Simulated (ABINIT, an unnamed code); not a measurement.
# TlBr (Pm-3m): G0W0 with ABINIT, start to end, part 2 of 3

Wanted: ground state, empty states, screening and self-energy for TlBr (Pm-3m).

ABINIT 10.8.3.22 (patched build); PBE and many-body steps on it, plane waves. Known limits of the many-body steps: not at the basis limit; exchange with frozen shells missing; no spin-orbit coupling; coarse k mesh.

So far. Step 2 (Ground state): The gap is direct, at (0.500, 0.000, 0.000).

### 3. Bands along the symmetry lines

Level of this step: DFT, PBE, plane waves, norm-conserving pseudopotentials (ABINIT).

The cheap functional maps the bands first; the places of the edges decide which points the dearer methods must see.

Contents of run.abi:

```
acell 3*1.0 Angstrom
rprim 
  3.980000000000 0.000000000000 0.000000000000
  0.000000000000 3.980000000000 0.000000000000
  0.000000000000 0.000000000000 3.980000000000
ntypat 2
znucl 81 35
natom 2
typat 1 2
xred 
  0.000000000000 0.000000000000 0.000000000000
  0.500000000000 0.500000000000 0.500000000000
pp_dirpath "pseudos"
pseudos "Tl.upf, Br.upf"
ecut 27
iscf -2
irdden 1
kptopt 0
nkpt 50
kpt 
  0.00000000 0.00000000 0.00000000
  0.00000000 0.06250000 0.00000000
  0.00000000 0.12500000 0.00000000
  0.00000000 0.18750000 0.00000000
  0.00000000 0.25000000 0.00000000
  0.00000000 0.31250000 0.00000000
  0.00000000 0.37500000 0.00000000
  0.00000000 0.43750000 0.00000000
  0.00000000 0.50000000 0.00000000
  0.06250000 0.50000000 0.00000000
  0.12500000 0.50000000 0.00000000
  0.18750000 0.50000000 0.00000000
  0.25000000 0.50000000 0.00000000
  0.31250000 0.50000000 0.00000000
  0.37500000 0.50000000 0.00000000
  0.43750000 0.50000000 0.00000000
  0.50000000 0.50000000 0.00000000
  0.43750000 0.43750000 0.00000000
  0.37500000 0.37500000 0.00000000
  0.31250000 0.31250000 0.00000000
  0.25000000 0.25000000 0.00000000
  0.18750000 0.18750000 0.00000000
  0.12500000 0.12500000 0.00000000
  0.06250000 0.06250000 0.00000000
  0.00000000 0.00000000 0.00000000
  0.06250000 0.06250000 0.06250000
  0.12500000 0.12500000 0.12500000
  0.18750000 0.18750000 0.18750000
  0.25000000 0.25000000 0.25000000
  0.31250000 0.31250000 0.31250000
  0.37500000 0.37500000 0.37500000
  0.43750000 0.43750000 0.43750000
  0.50000000 0.50000000 0.50000000
  0.43750000 0.50000000 0.43750000
  0.37500000 0.50000000 0.37500000
  0.31250000 0.50000000 0.31250000
  0.25000000 0.50000000 0.25000000
  0.18750000 0.50000000 0.18750000
  0.12500000 0.50000000 0.12500000
  0.06250000 0.50000000 0.06250000
  0.00000000 0.50000000 0.00000000
  0.50000000 0.50000000 0.50000000
  0.50000000 0.50000000 0.43750000
  0.50000000 0.50000000 0.37500000
  0.50000000 0.50000000 0.31250000
  0.50000000 0.50000000 0.25000000
  0.50000000 0.50000000 0.18750000
  0.50000000 0.50000000 0.12500000
  0.50000000 0.50000000 0.06250000
  0.50000000 0.50000000 0.00000000
istwfk *1
nband 17
nbdbuf 2
tolwfr 1e-08
nstep 40
prtwf 0
prtvol 0
indata_prefix "in"
outdata_prefix "out"
tmpdata_prefix "tmp"
```

On the command line:

```sh
$ abinit run.abi > log
```

Numbers of over 12 decimals in the logs are rounded to 6 here.

Output:

```text
.Version 10.8.3.22 of ABINIT. v10.8.2 released Aug 2026.

 Symmetries : space group Pm -3 m (#221); Bravais cP (primitive cubic)
[... echo of the input left out ...]
== DATASET  1 ==================================================================
-   mpi_nproc: 1, omp_nthreads: -1 (-1 if OMP is not activated)

--- !DatasetInfo
iteration_state: {dtset: 1, }
dimensions: {natom: 2, nkpt: 50, mband: 17, nsppol: 1, nspinor: 1, nspden: 1, mpw: 2897, }
cutoff_energies: {ecut:  27.0, pawecutdg:  -1.0, }
electrons: {nelect:   2.00000000E+01, charge:   0.00000000E+00, occopt:   1.00000000E+00, tsmear:   1.00000000E-02, }

 Real(R)+Recip(G) space primitive vectors, cartesian coordinates (Bohr,Bohr^-1):
 R(1)=  7.5211100  0.0000000  0.0000000  G(1)=  0.1329591  0.0000000  0.0000000
 R(2)=  0.0000000  7.5211100  0.0000000  G(2)=  0.0000000  0.1329591  0.0000000
 R(3)=  0.0000000  0.0000000  7.5211100  G(3)=  0.0000000  0.0000000  0.1329591
 Unit cell volume ucvol=  4.2544735E+02 bohr^3
 Angles (23,13,12)=  9.00000000E+01  9.00000000E+01  9.00000000E+01 degrees

 getcut: wavevector=  0.0000  0.0000  0.0000  ngfft=  36  36  36
         ecut(hartree)=     27.000   => boxcut(ratio)=   2.04632

--- Pseudopotential description ------------------------------------------------
- Tl Generated using ONCVPSP code by D. R. Hamann
- 81.00000  13.00000  171031                  znucl, zion, pspdat
12 -101130 2 -1 2032                          pspcod,pspxc,lmax,lloc,mmax
     nproj     2     2     2
  pspatm : epsatm=   37.39256818
         --- l  ekb(1:nproj) -->
             0    6.295440    0.907352
             1    4.391343    0.897014
             2   -2.699491   -0.589612
 pspatm: atomic psp has been read  and splines computed

- Br Generated using ONCVPSP code by D. R. Hamann
- 35.00000   7.00000  171031                  znucl, zion, pspdat
12 -101130 2 -1 1098                          pspcod,pspxc,lmax,lloc,mmax
     nproj     2     2     2
  pspatm : epsatm=   11.64859065
         --- l  ekb(1:nproj) -->
[...]
pspatm: atomic psp has been read  and splines computed

--------------------------------------------------------------------------------

================================================================================
 prteigrs : about to open file out_EIG
 Non-SCF case, kpt    1 (  0.00000  0.00000  0.00000), residuals and eigenvalues=
  9.14E-09  3.42E-09  5.90E-09  3.36E-09  2.97E-09  4.30E-09  8.05E-09  2.50E-09
  3.54E-09  9.97E-09  5.56E-09  7.96E-09  7.90E-09  6.10E-09  6.12E-09  1.12E-05
  1.97E-05
 -4.2420E-01 -2.9061E-01 -2.9061E-01 -2.8411E-01 -2.8411E-01 -2.8411E-01
 -9.0381E-02  3.2800E-02  3.2800E-02  3.2800E-02  3.3848E-01  3.3848E-01
  3.4607E-01  3.4607E-01  3.4607E-01  4.9017E-01  5.7558E-01
 Non-SCF case, kpt    2 (  0.00000  0.06250  0.00000), residuals and eigenvalues=
[...]
Non-SCF case, kpt    3 (  0.00000  0.12500  0.00000), residuals and eigenvalues=
[...]
1.91E-04
[...]
3.3807E-01  3.4212E-01  3.7835E-01  5.2263E-01  5.6828E-01
[...]
Non-SCF case, kpt   49 (  0.50000  0.50000  0.06250), residuals and eigenvalues=
[...]
3.3502E-01  3.6878E-01  4.7167E-01  4.7167E-01  4.7996E-01
 Non-SCF case, kpt   50 (  0.50000  0.50000  0.00000), residuals and eigenvalues=
[...]
-4.1135E-01 -2.8794E-01 -2.8570E-01 -2.8570E-01 -2.8426E-01 -2.8223E-01
 -5.7283E-02 -2.6986E-02 -2.6986E-02  5.4264E-02  2.5967E-01  2.5967E-01
  3.5189E-01  3.6351E-01  4.6056E-01  4.6717E-01  4.6717E-01

--- !ResultsGS
iteration_state: {dtset: 1, }
comment   : Summary of ground state results
lattice_vectors:
- [  7.5211100,   0.0000000,   0.0000000, ]
- [  0.0000000,   7.5211100,   0.0000000, ]
- [  0.0000000,   0.0000000,   7.5211100, ]
lattice_lengths: [   7.52111,    7.52111,    7.52111, ]
lattice_angles: [ 90.000,  90.000,  90.000, ] # degrees, (23, 13, 12)
lattice_volume:   4.2544735E+02
convergence: {deltae:  0.000E+00, res2:  0.000E+00, residm:  9.984E-09, diffor:  0.000E+00, }
etotal    :  -7.66013434E+01
entropy   :   0.00000000E+00
fermie    :   8.04876558E-02
cartesian_stress_tensor: null
pressure_GPa: null
xred      :
- [  0.0000E+00,   0.0000E+00,   0.0000E+00, Tl]
- [  5.0000E-01,   5.0000E-01,   5.0000E-01, Br]
cartesian_forces: null
force_length_stats: {min: null, max: null, mean: null, }

 Integrated electronic density in atomic spheres:
 ------------------------------------------------
 Atom  Sphere_radius  Integrated_density
[...]
================================================================================

 ----iterations are completed or convergence reached----

 Mean square residual over all n,k,spin=   54.704E-10; max=  99.840E-10
 reduced coordinates (array xred) for    2 atoms
       0.000000000000      0.000000000000      0.000000000000
       0.500000000000      0.500000000000      0.500000000000

 cartesian coordinates (angstrom) at end:
    1      0.000000     0.000000     0.000000
    2      1.990000     1.990000     1.990000
 length scales=  1.889726125908  1.889726125908  1.889726125908 bohr
              =  1.000000000000  1.000000000000  1.000000000000 angstroms
 prteigrs : about to open file out_EIG
 Eigenvalues (hartree) for nkpt=  50  k points:
 kpt#   1, nband= 17, wtk=  1.00000, kpt=  0.0000  0.0000  0.0000 (reduced coord)
[...]
kpt#   2, nband= 17, wtk=  1.00000, kpt=  0.0000  0.0625  0.0000 (reduced coord)
[...]
kpt#   3, nband= 17, wtk=  1.00000, kpt=  0.0000  0.1250  0.0000 (reduced coord)
[...]
kpt#  49, nband= 17, wtk=  1.00000, kpt=  0.5000  0.5000  0.0625 (reduced coord)
[...]
0.47996
 kpt#  50, nband= 17, wtk=  1.00000, kpt=  0.5000  0.5000  0.0000 (reduced coord)
  -0.41135   -0.28794   -0.28570   -0.28570   -0.28426   -0.28223   -0.05728   -0.02699
  -0.02699    0.05426    0.25967    0.25967    0.35189    0.36351    0.46056    0.46717
   0.46717

== END DATASET(S) ==============================================================
================================================================================

 -outvars: echo values of variables after computation  --------
            nband          17
             nkpt          50
          spgroup         221
 [... the other variables as echoed above ...]

 Calculation completed.
```

Numbers from this step:

```
gap                        : 1.863 eV
k of the valence top       : 0, 0.5, 0
k of the conduction bottom : 0, 0.5, 0
least direct gap           : 1.863 eV
```

The gap is 1.863 eV, as in the run before at this level.

The electronic bands at the labelled points (eV, zero at the top of the highest filled band):

```csv
point,band 7,band 8,band 9,band 10,band 11,band 12,band 13,band 14
Γ,-4.65,-1.30,-1.30,-1.30,7.02,7.02,7.23,7.23
halfway,-5.10,-1.06,-1.06,-0.92,4.08,6.49,6.49,7.40
X,-5.53,-0.80,-0.80,0.00,1.86,5.77,5.77,8.04
halfway,-5.00,-2.09,-1.12,-0.76,3.40,5.11,6.39,8.69
M,-3.75,-2.92,-2.92,-0.71,4.88,4.88,7.39,7.70
halfway,-4.99,-2.18,-0.91,-0.37,3.63,5.45,6.50,8.66
Γ,-4.65,-1.30,-1.30,-1.30,7.02,7.02,7.23,7.23
halfway,-4.73,-1.84,-1.84,-0.57,4.45,4.45,4.91,10.01
R,-2.76,-1.92,-1.92,-1.92,2.15,2.15,2.15,12.81
halfway,-4.47,-2.06,-1.43,-1.39,3.49,3.65,5.83,9.77
X,-5.53,-0.80,-0.80,0.00,1.86,5.77,5.77,8.04
jump to R,-2.76,-1.92,-1.92,-1.92,2.15,2.15,2.15,12.81
halfway,-3.34,-2.49,-2.49,-1.38,3.42,3.42,4.13,9.71
M,-3.75,-2.92,-2.92,-0.71,4.88,4.88,7.39,7.70
```

The electronic bands as a text plot (rows in eV, shown from -8.0 to 7.2 only):

```
    6.9 |+++         +  +++   +++++                             +
    6.3 |+  +++    ++      +++ +++ +++               ++++      +
    5.6 | +    ++++         ++++                    +   ++
    5.0 |  +       +++++++++         ++++++           ++      + +
    4.4 |   +        +  ++    +         ++        ++ +       + +
    3.7 |                 ++++            +++    +  +        ++
    3.1 |    +     ++                      ++    +++ +++    +
    2.5 |     +   +                          +  ++      + ++
    1.8 |      +++                            ++         +
    1.2 |
    0.6 |
   -0.1 |      ****         **        **                **
   -0.7 |   ********************     *  **           *****     **
   -1.3 |****     * *     *   ********    *       ******    ***
   -2.0 |          ***      ***       ****************    **
   -2.6 |            ** ****                  ***         * *****
   -3.2 |              *                     *   *         ****
   -3.9 |             ****                 **     **           **
   -4.5 |**          *    *     *****   ***         *
   -5.1 |  ****   ***      *****     ***             ***
   -5.8 |      ***                                      **
   -6.4 |
   -7.0 |
   -7.7 |
         Γ      X      M          Γ            R        X|R     M
```

### 4. Empty states on the mesh, 2×2×2 mesh, 122 bands

The sums over transitions need many empty states on a uniform mesh; this step solves for them.

Contents of run.abi:

```
acell 3*1.0 Angstrom
rprim 
  3.980000000000 0.000000000000 0.000000000000
  0.000000000000 3.980000000000 0.000000000000
  0.000000000000 0.000000000000 3.980000000000
ntypat 2
znucl 81 35
natom 2
typat 1 2
xred 
  0.000000000000 0.000000000000 0.000000000000
  0.500000000000 0.500000000000 0.500000000000
pp_dirpath "pseudos"
pseudos "Tl.upf, Br.upf"
ecut 27
ngkpt 2 2 2
nshiftk 1
shiftk 0 0 0
kptopt 1
chksymbreak 0
iscf -2
irdden 1
istwfk *1
nband 122
nbdbuf 10
tolwfr 1e-09
nstep 60
prtvol 0
indata_prefix "in"
outdata_prefix "out"
tmpdata_prefix "tmp"
```

On the command line:

```sh
$ abinit run.abi > log
```

Output:

```text
.Version 10.8.3.22 of ABINIT. v10.8.2 released Aug 2026.

 Symmetries : space group Pm -3 m (#221); Bravais cP (primitive cubic)
[... echo of the input left out ...]
== DATASET  1 ==================================================================
-   mpi_nproc: 1, omp_nthreads: -1 (-1 if OMP is not activated)

--- !DatasetInfo
iteration_state: {dtset: 1, }
dimensions: {natom: 2, nkpt: 4, mband: 122, nsppol: 1, nspinor: 1, nspden: 1, mpw: 2897, }
cutoff_energies: {ecut:  27.0, pawecutdg:  -1.0, }
electrons: {nelect:   2.00000000E+01, charge:   0.00000000E+00, occopt:   1.00000000E+00, tsmear:   1.00000000E-02, }

 Real(R)+Recip(G) space primitive vectors, cartesian coordinates (Bohr,Bohr^-1):
 R(1)=  7.5211100  0.0000000  0.0000000  G(1)=  0.1329591  0.0000000  0.0000000
 R(2)=  0.0000000  7.5211100  0.0000000  G(2)=  0.0000000  0.1329591  0.0000000
 R(3)=  0.0000000  0.0000000  7.5211100  G(3)=  0.0000000  0.0000000  0.1329591
 Unit cell volume ucvol=  4.2544735E+02 bohr^3
 Angles (23,13,12)=  9.00000000E+01  9.00000000E+01  9.00000000E+01 degrees

 getcut: wavevector=  0.0000  0.0000  0.0000  ngfft=  36  36  36
         ecut(hartree)=     27.000   => boxcut(ratio)=   2.04632

--- Pseudopotential description ------------------------------------------------
- Tl Generated using ONCVPSP code by D. R. Hamann
- 81.00000  13.00000  171031                  znucl, zion, pspdat
12 -101130 2 -1 2032                          pspcod,pspxc,lmax,lloc,mmax
     nproj     2     2     2
  pspatm : epsatm=   37.39256818
         --- l  ekb(1:nproj) -->
             0    6.295440    0.907352
             1    4.391343    0.897014
             2   -2.699491   -0.589612
 pspatm: atomic psp has been read  and splines computed

- Br Generated using ONCVPSP code by D. R. Hamann
- 35.00000   7.00000  171031                  znucl, zion, pspdat
12 -101130 2 -1 1098                          pspcod,pspxc,lmax,lloc,mmax
     nproj     2     2     2
  pspatm : epsatm=   11.64859065
         --- l  ekb(1:nproj) -->
[...]
pspatm: atomic psp has been read  and splines computed

--------------------------------------------------------------------------------

================================================================================
 prteigrs : about to open file out_EIG
 Non-SCF case, kpt    1 (  0.00000  0.00000  0.00000), residuals and eigenvalues=
  1.35E-10  8.50E-11  1.44E-10  1.62E-10  6.75E-10  9.65E-10  1.68E-10  3.99E-11
  1.08E-10  4.39E-10  1.29E-10  2.93E-10  5.95E-11  3.78E-10  6.67E-10  7.79E-11
  6.28E-11  1.03E-10  3.10E-10  6.85E-11  4.73E-10  9.29E-10  3.20E-10  8.35E-10
[...]
2.32E-05  1.45E-04
 -4.2420E-01 -2.9061E-01 -2.9061E-01 -2.8411E-01 -2.8411E-01 -2.8411E-01
 -9.0381E-02  3.2800E-02  3.2800E-02  3.2800E-02  3.3848E-01  3.3848E-01
  3.4607E-01  3.4607E-01  3.4607E-01  4.9017E-01  5.7558E-01  5.7558E-01
[...]
2.8713E+00  2.9042E+00  2.9042E+00  2.9042E+00  2.9248E+00  2.9248E+00
  2.9383E+00  2.9383E+00  2.9383E+00  3.0066E+00  3.0071E+00  3.0089E+00
  3.0145E+00  3.0154E+00
 prteigrs : prtvol=0 or 1, do not print more k-points.

--- !ResultsGS
iteration_state: {dtset: 1, }
comment   : Summary of ground state results
lattice_vectors:
- [  7.5211100,   0.0000000,   0.0000000, ]
- [  0.0000000,   7.5211100,   0.0000000, ]
- [  0.0000000,   0.0000000,   7.5211100, ]
lattice_lengths: [   7.52111,    7.52111,    7.52111, ]
lattice_angles: [ 90.000,  90.000,  90.000, ] # degrees, (23, 13, 12)
lattice_volume:   4.2544735E+02
convergence: {deltae:  0.000E+00, res2:  0.000E+00, residm:  9.932E-10, diffor:  0.000E+00, }
etotal    :  -7.66013434E+01
entropy   :   0.00000000E+00
fermie    :   8.04876558E-02
cartesian_stress_tensor: null
pressure_GPa: null
xred      :
- [  0.0000E+00,   0.0000E+00,   0.0000E+00, Tl]
- [  5.0000E-01,   5.0000E-01,   5.0000E-01, Br]
cartesian_forces: null
force_length_stats: {min: null, max: null, mean: null, }

 Integrated electronic density in atomic spheres:
 ------------------------------------------------
 Atom  Sphere_radius  Integrated_density
[...]
================================================================================

 ----iterations are completed or convergence reached----

 Mean square residual over all n,k,spin=   37.015E-11; max=  99.321E-11
 reduced coordinates (array xred) for    2 atoms
       0.000000000000      0.000000000000      0.000000000000
       0.500000000000      0.500000000000      0.500000000000

 cartesian coordinates (angstrom) at end:
    1      0.000000     0.000000     0.000000
    2      1.990000     1.990000     1.990000
 length scales=  1.889726125908  1.889726125908  1.889726125908 bohr
              =  1.000000000000  1.000000000000  1.000000000000 angstroms
 prteigrs : about to open file out_EIG
 Eigenvalues (hartree) for nkpt=   4  k points:
 kpt#   1, nband=122, wtk=  0.12500, kpt=  0.0000  0.0000  0.0000 (reduced coord)
[...]
2.79840    2.79840    2.82575    2.87128    2.87128    2.90420    2.90420    2.90420
   2.92484    2.92484    2.93833    2.93833    2.93833    3.00665    3.00709    3.00889
   3.01448    3.01539
 prteigrs : prtvol=0 or 1, do not print more k-points.

== END DATASET(S) ==============================================================
================================================================================

 -outvars: echo values of variables after computation  --------
            nband         122
             nkpt           4
          spgroup         221
 [... the other variables as echoed above ...]

 Calculation completed.
```

Numbers from this step:

* gap: 1.863 eV
* k of the valence top: 0.5, 0, 0
* k of the conduction bottom: 0.5, 0, 0
* least direct gap: 1.863 eV
* k points computed: 4
* lowest point of the top converged band, above the valence top: 72.5347 eV

On this mesh the gap is 1.863 eV.

### 5. Screening, 2×2×2 mesh, 112 bands, screening to 176.9 eV

The RPA dielectric matrix is built and inverted for each q.

This step: RPA screening on PBE, plane waves, norm-conserving pseudopotentials.

run.abi: that of step 4 with these lines changed.

```diff
@@ -20,10 +20,11 @@
 chksymbreak 0
-iscf -2
-irdden 1
 istwfk *1
-nband 122
-nbdbuf 10
-tolwfr 1e-09
-nstep 60
-prtvol 0
+occopt 1
+irdwfk 1
+optdriver 3
+nband 112
+ecuteps 6.5
+inclvkb 2
+awtr 1
+symchi 1
 indata_prefix "in"
```

On the command line:

```sh
$ abinit run.abi > log
```

Output:

```text
.Version 10.8.3.22 of ABINIT. v10.8.2 released Aug 2026.

 Symmetries : space group Pm -3 m (#221); Bravais cP (primitive cubic)
[... echo of the input left out ...]
== DATASET  1 ==================================================================
-   mpi_nproc: 1, omp_nthreads: -1 (-1 if OMP is not activated)

--- !DatasetInfo
iteration_state: {dtset: 1, }
dimensions: {natom: 2, nkpt: 4, mband: 112, nsppol: 1, nspinor: 1, nspden: 1, mpw: 2897, }
cutoff_energies: {ecut:  27.0, pawecutdg:  -1.0, }
electrons: {nelect:   2.00000000E+01, charge:   0.00000000E+00, occopt:   1.00000000E+00, tsmear:   1.00000000E-02, }

 SCREENING: Calculation of the susceptibility and dielectric matrices

 Based on a program developped by R.W. Godby, V. Olevano, G. Onida, and L. Reining.
 Incorporated in ABINIT by V. Olevano, G.-M. Rignanese, and M. Torrent.
.Using double precision arithmetic ; gwpc =  8

[... cell and pseudopotentials left out ...]
--------------------------------------------------------------------------------

 ==== K-mesh for the wavefunctions ====
 Number of points in the irreducible wedge :     4
[... list of points left out ...]
 Together with 48 symmetry operations and time-reversal symmetry
 yields     8 points in the full Brillouin Zone.

 ==== Q-mesh for the screening function ====
 Number of points in the irreducible wedge :     4
[... list of points left out ...]
 Together with 48 symmetry operations and time-reversal symmetry
 yields     8 points in the full Brillouin Zone.

 setmesh: FFT mesh size selected  =    27x   27x   27
          total number of points  =        19683

 vcoul_init : cutoff-mode = AUXILIARY_FUNCTION
 q-points for optical limit:   1
     1)      0.000010    0.000020    0.000030

- screening: taking advantage of time-reversal symmetry
- Maximum band index for partially occupied states nbvw = 10
- Remaining bands to be divided among processors   nbcw = 102
- Number of bands treated by each node ~102

 Number of electrons calculated from density =   20.0000; Expected =   20.0000
 average of density, n =  0.047009
 r_s =    1.7189
 omega_plasma =   20.9145 [eV]

 calculating chi0 at frequencies [eV] :
  1    0.000000E+00    0.000000E+00
  2    0.000000E+00    2.091451E+01

--------------------------------------------------------------------------------
  q-point number  1        q = ( 0.000000, 0.000000, 0.000000) [r.l.u.]
--------------------------------------------------------------------------------
[... chi0 elements left out ...]
 For q-point:  0.000010 0.000020 0.000030
  dielectric constant =  16.0198
  dielectric constant without local fields =  18.2046

  Average fulfillment of the sum rule on Im[epsilon] for q-point    1 :     95.77  [%]
[... wings left out ...]
  q-point number  2        q = ( 0.500000, 0.000000, 0.000000) [r.l.u.]
--------------------------------------------------------------------------------
[... chi0 elements left out ...]
  Average fulfillment of the sum rule on Im[epsilon] for q-point    2 :    113.44  [%]

 [... 2 further q-points ...]
```

Numbers from this step:

```
ε∞ with local fields, on this mesh, along the program's q direction : 16.02
the same without local fields                                       : 18.20
plasma frequency                                                    : 20.91 eV
plane waves in the screening matrix                                 : 341
```

Local fields lower ε∞ by 12 %. On a Γ-centred mesh this coarse the value itself is usually too large, while a short band sum pulls it down.

(Continued in part 3 of 3.)

[Paths, hosts, dates, memory and timing lines, banners, echoed tables and standing remarks are left out of the program output.]

[Logs are printed without paths, hosts, clocks, repeated set-up lines and the standing remarks that a program may print on its own settings, such as how far it seeks lower states.]

[Runs of the session that timed out or met a known fault of the program may be left out.]

[Hosts, paths, dates, database ids (printed as entryN), source tags and the programs' standing remarks are cut or masked in the printed files.]

[G0W0 gaps are taken among the corrected bands and points alone; a level outside them can change the order at an edge.]

[Where the unnamed code stands beside ABINIT at settings called matched, ABINIT's density can come from a denser mesh and the files from another edition; pairs whose starting gaps differed by over 0.03 eV were left out, so agreement reads better than it is.]
